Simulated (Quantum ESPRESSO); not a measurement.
**Grüneisen parameters and expansion of NaI (Fm-3m)**

Which modes of NaI drive its thermal expansion?

What experiment has found for this phase:
- volume expansion coefficient 135 1e-6/K near room temperature (given in “Descriptors for thermal expansion in solids”, 2017, arXiv:1701.03966)

Method: DFT LDA, scalar-relativistic, plane waves, PseudoDojo norm-conserving pseudopotentials, in Quantum ESPRESSO 7.5.

## 1. The starting structure

Symmetry: Fm-3m, No. 225, cubic system. Conventional cell: a = 6.473 Å, b = 6.473 Å, c = 6.473 Å, α = 90.00°, β = 90.00°, γ = 90.00°. Na has 6 I at 3.24 Å nearest. Nearest to I lie 6 Na at 3.24 Å. Farther neighbours and most contacts between anions are not listed.

## 2. A first coarse run

Before spending time, one coarse run tells the gap and the pressure of the starting cell.

probe.in

```
&control
   calculation = 'scf'
   prefix = 'x'
   outdir = './tmp'
   pseudo_dir = './pseudo'
   tprnfor = .true.
   tstress = .true.
   verbosity = 'high'
/
&system
   ibrav = 0
   nat = 2
   ntyp = 2
   ecutwfc = 88.0
   occupations = 'smearing'
   smearing = 'gaussian'
   degauss = 0.01
/
&electrons
   conv_thr = 1.0d-07
   mixing_beta = 0.7
   electron_maxstep = 100
/
ATOMIC_SPECIES
 Na     22.9898  Na.upf
 I     126.9045  I.upf
CELL_PARAMETERS angstrom
     0.000000000    3.236400000    3.236400000
     3.236400000    0.000000000    3.236400000
     3.236400000    3.236400000    0.000000000
ATOMIC_POSITIONS crystal
 Na     0.000000000   0.000000000   0.000000000
 I      0.500000000   0.500000000   0.500000000
K_POINTS automatic
 6 6 6 0 0 0
```

Command:

```bash
OMP_NUM_THREADS=1 mpirun -n 4 pw.x -nk 4 -in probe.in > probe.out
```

Output:

```text
Program PWSCF v.7.5

     This program is part of the open-source Quantum ESPRESSO suite
     for quantum simulation of materials; please cite
         "P. Giannozzi et al., J. Phys.:Condens. Matter 21 395502 (2009);
         "P. Giannozzi et al., J. Phys.:Condens. Matter 29 465901 (2017);
         "P. Giannozzi et al., J. Chem. Phys. 152 154105 (2020);
     in publications or presentations arising from this work. More details at

     Message from routine setup:
     using ibrav=0 with symmetry is DISCOURAGED, use correct ibrav instead

     G-vector sticks info
     --------------------
     sticks:   dense  smooth     PW     G-vecs:    dense   smooth      PW
     Sum        1813    1813    511                51109    51109    7799

     Using Slab Decomposition

     bravais-lattice index     =            0
     lattice parameter (alat)  =       8.6492  a.u.
     unit-cell volume          =     457.5233 (a.u.)^3
     number of atoms/cell      =            2
     number of atomic types    =            2
     number of electrons       =        16.00
     number of Kohn-Sham states=           12
     kinetic-energy cutoff     =      88.0000  Ry
     charge density cutoff     =     352.0000  Ry
     scf convergence threshold =      1.0E-07
     mixing beta               =       0.7000
     number of iterations used =            8  plain     mixing
     Exchange-correlation= SLA  PW   NOGX NOGC
                           (   1   4   0   0   0   0   0)

     celldm(1)=   8.649202  celldm(2)=   0.000000  celldm(3)=   0.000000
     celldm(4)=   0.000000  celldm(5)=   0.000000  celldm(6)=   0.000000

     crystal axes: (cart. coord. in units of alat)
               a(1) = (   0.000000   0.707107   0.707107 )
               a(2) = (   0.707107   0.000000   0.707107 )
               a(3) = (   0.707107   0.707107   0.000000 )

     reciprocal axes: (cart. coord. in units 2 pi/alat)
               b(1) = ( -0.707107  0.707107  0.707107 )
               b(2) = (  0.707107 -0.707107  0.707107 )
               b(3) = (  0.707107  0.707107 -0.707107 )

     PseudoPot. # 1 for Na read from file:
     ./pseudo/Na.upf
     Pseudo is Norm-conserving, Zval =  9.0
     Using radial grid of 1968 points,  4 beta functions with:
                l(1) =   0
                l(2) =   0
                l(3) =   1
                l(4) =   1

     PseudoPot. # 2 for I  read from file:
     ./pseudo/I.upf
     Pseudo is Norm-conserving + core correction, Zval =  7.0
     Using radial grid of 1182 points,  6 beta functions with:
                l(1) =   0
                l(2) =   0
                l(3) =   1
                l(4) =   1
                l(5) =   2
                l(6) =   2

     atomic species   valence    mass     pseudopotential
     Na                9.00    22.98980     Na( 1.00)
     I                 7.00   126.90450     I ( 1.00)

     48 Sym. Ops., with inversion, found

                                    s                        frac. trans.

      isym =  1     identity

 cryst.   s( 1) = (     1          0          0      )
                  (     0          1          0      )
                  (     0          0          1      )

 cart.    s( 1) = (  1.0000000 -0.0000000  0.0000000 )
                  ( -0.0000000  1.0000000  0.0000000 )
                  ( -0.0000000  0.0000000  1.0000000 )

      isym =  2     180 deg rotation - cart. axis [0,0,1]

 cryst.   s( 2) = (     0          1         -1      )
                  (     1          0         -1      )
                  (     0          0         -1      )

 cart.    s( 2) = ( -1.0000000  0.0000000  0.0000000 )
                  (  0.0000000 -1.0000000  0.0000000 )
                  (  0.0000000 -0.0000000  1.0000000 )

      isym =  3     180 deg rotation - cart. axis [0,1,0]

 cryst.   s( 3) = (     0         -1          1      )
                  (     0         -1          0      )
                  (     1         -1          0      )

 cart.    s( 3) = ( -1.0000000 -0.0000000 -0.0000000 )
                  (  0.0000000  1.0000000 -0.0000000 )
                  (  0.0000000  0.0000000 -1.0000000 )

      isym =  4     180 deg rotation - cart. axis [1,0,0]

 cryst.   s( 4) = (    -1          0          0      )
                  (    -1          0          1      )
                  (    -1          1          0      )

 cart.    s( 4) = (  1.0000000  0.0000000 -0.0000000 )
                  ( -0.0000000 -1.0000000 -0.0000000 )
                  ( -0.0000000 -0.0000000 -1.0000000 )

      isym =  5     180 deg rotation - cart. axis [1,1,0]

 cryst.   s( 5) = (    -1          0          1      )
[...]
cart.    s( 5) = ( -0.0000000  1.0000000 -0.0000000 )
[...]
isym =  6     180 deg rotation - cart. axis [1,-1,0]

 cryst.   s( 6) = (     0         -1          0      )
[...]
cart.    s( 6) = (  0.0000000 -1.0000000 -0.0000000 )
[...]
isym =  7      90 deg rotation - cart. axis [0,0,-1]

 cryst.   s( 7) = (     0          1          0      )
[...]
cart.    s( 7) = (  0.0000000  1.0000000  0.0000000 )
[...]
isym =  8      90 deg rotation - cart. axis [0,0,1]

 cryst.   s( 8) = (     1          0         -1      )
[...]
cart.    s( 8) = ( -0.0000000 -1.0000000  0.0000000 )
[...]
isym =  9     180 deg rotation - cart. axis [1,0,1]

 cryst.   s( 9) = (    -1          1          0      )
[...]
cart.    s( 9) = (  0.0000000  0.0000000  1.0000000 )
[...]
isym = 10     180 deg rotation - cart. axis [-1,0,1]

 cryst.   s(10) = (     0          0         -1      )
[...]
cart.    s(10) = ( -0.0000000  0.0000000 -1.0000000 )
[...]
isym = 11      90 deg rotation - cart. axis [0,1,0]

 cryst.   s(11) = (     0          0          1      )
[...]
cart.    s(11) = ( -0.0000000 -0.0000000  1.0000000 )
[...]
isym = 12      90 deg rotation - cart. axis [0,-1,0]

 cryst.   s(12) = (     1         -1          0      )
[...]
cart.    s(12) = (  0.0000000 -0.0000000 -1.0000000 )
[...]
isym = 13     180 deg rotation - cart. axis [0,1,1]

 cryst.   s(13) = (     1          0          0      )
[...]
cart.    s(13) = ( -1.0000000  0.0000000 -0.0000000 )
[...]
isym = 14     180 deg rotation - cart. axis [0,1,-1]

[...]
6.4022   8.8478   8.8478  10.0283

     occupation numbers
     1.0000   1.0000   1.0000   1.0000   1.0000   1.0000   1.0000   1.0000
     0.0000   0.0000   0.0000   0.0000

          k = 0.2357 0.0000-0.0000 (  6366 PWs)   bands (ev):

   -48.3758 -20.8758 -20.8751 -20.8751  -9.4932   0.7760   1.3227   1.3227
     6.0048   8.3484   9.4434   9.9952

     occupation numbers
     1.0000   1.0000   1.0000   1.0000   1.0000   1.0000   1.0000   1.0000
     0.0000   0.0000   0.0000   0.0000

          k = 0.3536 0.1179-0.1179 (  6350 PWs)   bands (ev):

   -48.3757 -20.8778 -20.8754 -20.8753  -9.3677   0.0173   1.1173   1.1572
     6.7883   8.1884   8.6452   9.9782

     occupation numbers
     1.0000   1.0000   1.0000   1.0000   1.0000   1.0000   1.0000   1.0000
     0.0000   0.0000   0.0000   0.0000

          k =-0.2357-0.4714 0.4714 (  6372 PWs)   bands (ev):

   -48.3757 -20.8795 -20.8757 -20.8754  -9.2600  -0.4962   0.8534   1.1240
     6.9847   8.0577   9.4400   9.6447

     occupation numbers
     1.0000   1.0000   1.0000   1.0000   1.0000   1.0000   1.0000   1.0000
     0.0000   0.0000   0.0000   0.0000

          k =-0.1179-0.3536 0.3536 (  6379 PWs)   bands (ev):

   -48.3757 -20.8791 -20.8760 -20.8750  -9.2858  -0.3742   0.7771   1.2501
     7.1562   8.2032   9.2995   9.3705

     occupation numbers
     1.0000   1.0000   1.0000   1.0000   1.0000   1.0000   1.0000   1.0000
     0.0000   0.0000   0.0000   0.0000

          k = 0.0000-0.2357 0.2357 (  6357 PWs)   bands (ev):

[...]
occupation numbers
[...]
k = 0.4714 0.0000-0.0000 (  6374 PWs)   bands (ev):

[...]
occupation numbers
[...]
k =-0.1179-0.5893 0.5893 (  6391 PWs)   bands (ev):

[...]
occupation numbers
[...]
k =-0.0000-0.4714 0.4714 (  6393 PWs)   bands (ev):

[...]
occupation numbers
[...]
k =-0.7071 0.0000 0.0000 (  6386 PWs)   bands (ev):

   -48.3757 -20.8788 -20.8764 -20.8764  -9.2021  -0.4098   0.7793   0.7793
     5.8108   6.9394  11.1557  12.6180

     occupation numbers
     1.0000   1.0000   1.0000   1.0000   1.0000   1.0000   1.0000   1.0000
     0.0000   0.0000   0.0000   0.0000

          k =-0.2357-0.4714 0.7071 (  6369 PWs)   bands (ev):

   -48.3757 -20.8784 -20.8765 -20.8755  -9.2672  -0.1910   0.6013   1.0198
     7.2508   8.1386   8.3424  10.4058

     occupation numbers
     1.0000   1.0000   1.0000   1.0000   1.0000   1.0000   1.0000   1.0000
     0.0000   0.0000   0.0000   0.0000

          k =-0.1179-0.3536 0.5893 (  6384 PWs)   bands (ev):

   -48.3757 -20.8786 -20.8770 -20.8759  -9.2153  -0.2248   0.3369   0.8776
     7.3746   7.9966   9.2612   9.8986

     occupation numbers
     1.0000   1.0000   1.0000   1.0000   1.0000   1.0000   1.0000   1.0000
     0.0000   0.0000   0.0000   0.0000

          k =-0.7071 0.2357 0.0000 (  6410 PWs)   bands (ev):

   -48.3757 -20.8782 -20.8770 -20.8765  -9.1958  -0.1718   0.4068   0.6263
     6.6944   7.8966   9.9418   9.9895

     occupation numbers
     1.0000   1.0000   1.0000   1.0000   1.0000   1.0000   1.0000   1.0000
     0.0000   0.0000   0.0000   0.0000

     the Fermi energy is     4.0231 ev

!    total energy              =    -117.44288913 Ry
     estimated scf accuracy    <       0.00000008 Ry
     smearing contrib. (-TS)   =      -0.00000000 Ry
     internal energy E=F+TS    =    -117.44288913 Ry

     The total energy is F=E-TS. E is the sum of the following terms:
     one-electron contribution =     -78.88065479 Ry
     hartree contribution      =      42.71076483 Ry
     xc contribution           =     -21.31965964 Ry
     ewald contribution        =     -59.95333953 Ry

     convergence has been achieved in   5 iterations

     Forces acting on atoms (cartesian axes, Ry/au):

     atom    1 type  1   force =     0.00000000    0.00000000    0.00000000
     atom    2 type  2   force =     0.00000000    0.00000000    0.00000000
     The non-local contrib.  to forces
     atom    1 type  1   force =    -0.00000000   -0.00000000   -0.00000000
     atom    2 type  2   force =     0.00000000    0.00000000    0.00000000
     The ionic contribution  to forces
     atom    1 type  1   force =    -0.00000000   -0.00000000   -0.00000000
     atom    2 type  2   force =    -0.00000000    0.00000000   -0.00000000
     The local contribution  to forces
     atom    1 type  1   force =    -0.00000000    0.00000000    0.00000000
     atom    2 type  2   force =    -0.00000000    0.00000000    0.00000000
     The core correction contribution to forces
     atom    1 type  1   force =     0.00000000    0.00000000    0.00000000
     atom    2 type  2   force =    -0.00000000    0.00000000   -0.00000000
     The Hubbard contrib.    to forces
     atom    1 type  1   force =     0.00000000    0.00000000    0.00000000
     atom    2 type  2   force =     0.00000000    0.00000000    0.00000000
     The SCF correction term to forces
     atom    1 type  1   force =     0.00000000    0.00000000    0.00000000
     atom    2 type  2   force =    -0.00000000    0.00000000    0.00000000

     Total force =     0.000000     Total SCF correction =     0.000000

     Computing stress (Cartesian axis) and pressure

          total   stress  (Ry/bohr**3)                   (kbar)     P=      -16.29
  -0.00011077   0.00000000   0.00000000          -16.29        0.00        0.00
   0.00000000  -0.00011077  -0.00000000            0.00      -16.29       -0.00
   0.00000000  -0.00000000  -0.00011077            0.00       -0.00      -16.29

     kinetic stress (kbar)  13247.13     -0.00      0.00
                               -0.00  13247.13      0.00
                                0.00      0.00  13247.13

     local   stress (kbar)  -4450.43     -0.00      0.00
                               -0.00  -4450.43     -0.00
                                0.00     -0.00  -4450.43

     nonloc. stress (kbar)  -4968.82      0.00      0.00
                                0.00  -4968.82      0.00
                                0.00      0.00  -4968.82

     hartree stress (kbar)   4577.52      0.00      0.00
                                0.00   4577.52      0.00
                                0.00      0.00   4577.52

     exc-cor stress (kbar)   -854.03      0.00      0.00
                                0.00   -854.03      0.00
                                0.00      0.00   -854.03

     corecor stress (kbar)  -1142.18     -0.00     -0.00
                               -0.00  -1142.18     -0.00
                               -0.00     -0.00  -1142.18

     ewald   stress (kbar)  -6425.50      0.00     -0.00
                                0.00  -6425.50      0.00
                               -0.00      0.00  -6425.50

     hubbard stress (kbar)      0.00      0.00      0.00
                                0.00      0.00      0.00
                                0.00      0.00      0.00

     DFT-D   stress (kbar)      0.00      0.00      0.00
[...]
XDM     stress (kbar)      0.00      0.00      0.00
[...]
dft-nl  stress (kbar)      0.00      0.00      0.00
                                0.00      0.00      0.00
                                0.00      0.00      0.00

     TS-vdW  stress (kbar)      0.00      0.00      0.00
                                0.00      0.00      0.00
                                0.00      0.00      0.00

     MDB     stress (kbar)      0.00      0.00      0.00
                                0.00      0.00      0.00
                                0.00      0.00      0.00

     3D-RISM stress (kbar)      0.00      0.00      0.00
                                0.00      0.00      0.00
                                0.00      0.00      0.00

     Writing all to output data dir ./tmp/x.save/ :
     XML data file, charge density, pseudopotentials, collected wavefunctions

   JOB DONE.
```

Elapsed: 3 s, on 4 MPI ranks of Intel Xeon 6975P-C (Granite Rapids), shared host; 11 s of CPU time.

This step gave:

```
volume per atom   : 33.90 Å³
pressure          : -1.629 GPa
gap on the k-mesh : 3.329 eV
```

The start is under -1.6 GPa at this level and looks like an insulator or semiconductor on this mesh.

(Part 1 of 8 ends here.)

[Logs are printed without paths, hosts, clocks, repeated set-up lines and the standing remarks that a program may print on its own settings, such as how far it seeks lower states.]

[Hosts, paths, dates, database ids (printed as entryN), source tags and the programs' standing remarks are cut or masked in the printed files.]

[A step with changed settings may run another functional than the one named; its input shows which.]

[Of the runs on displaced cells, only some may be shown.]
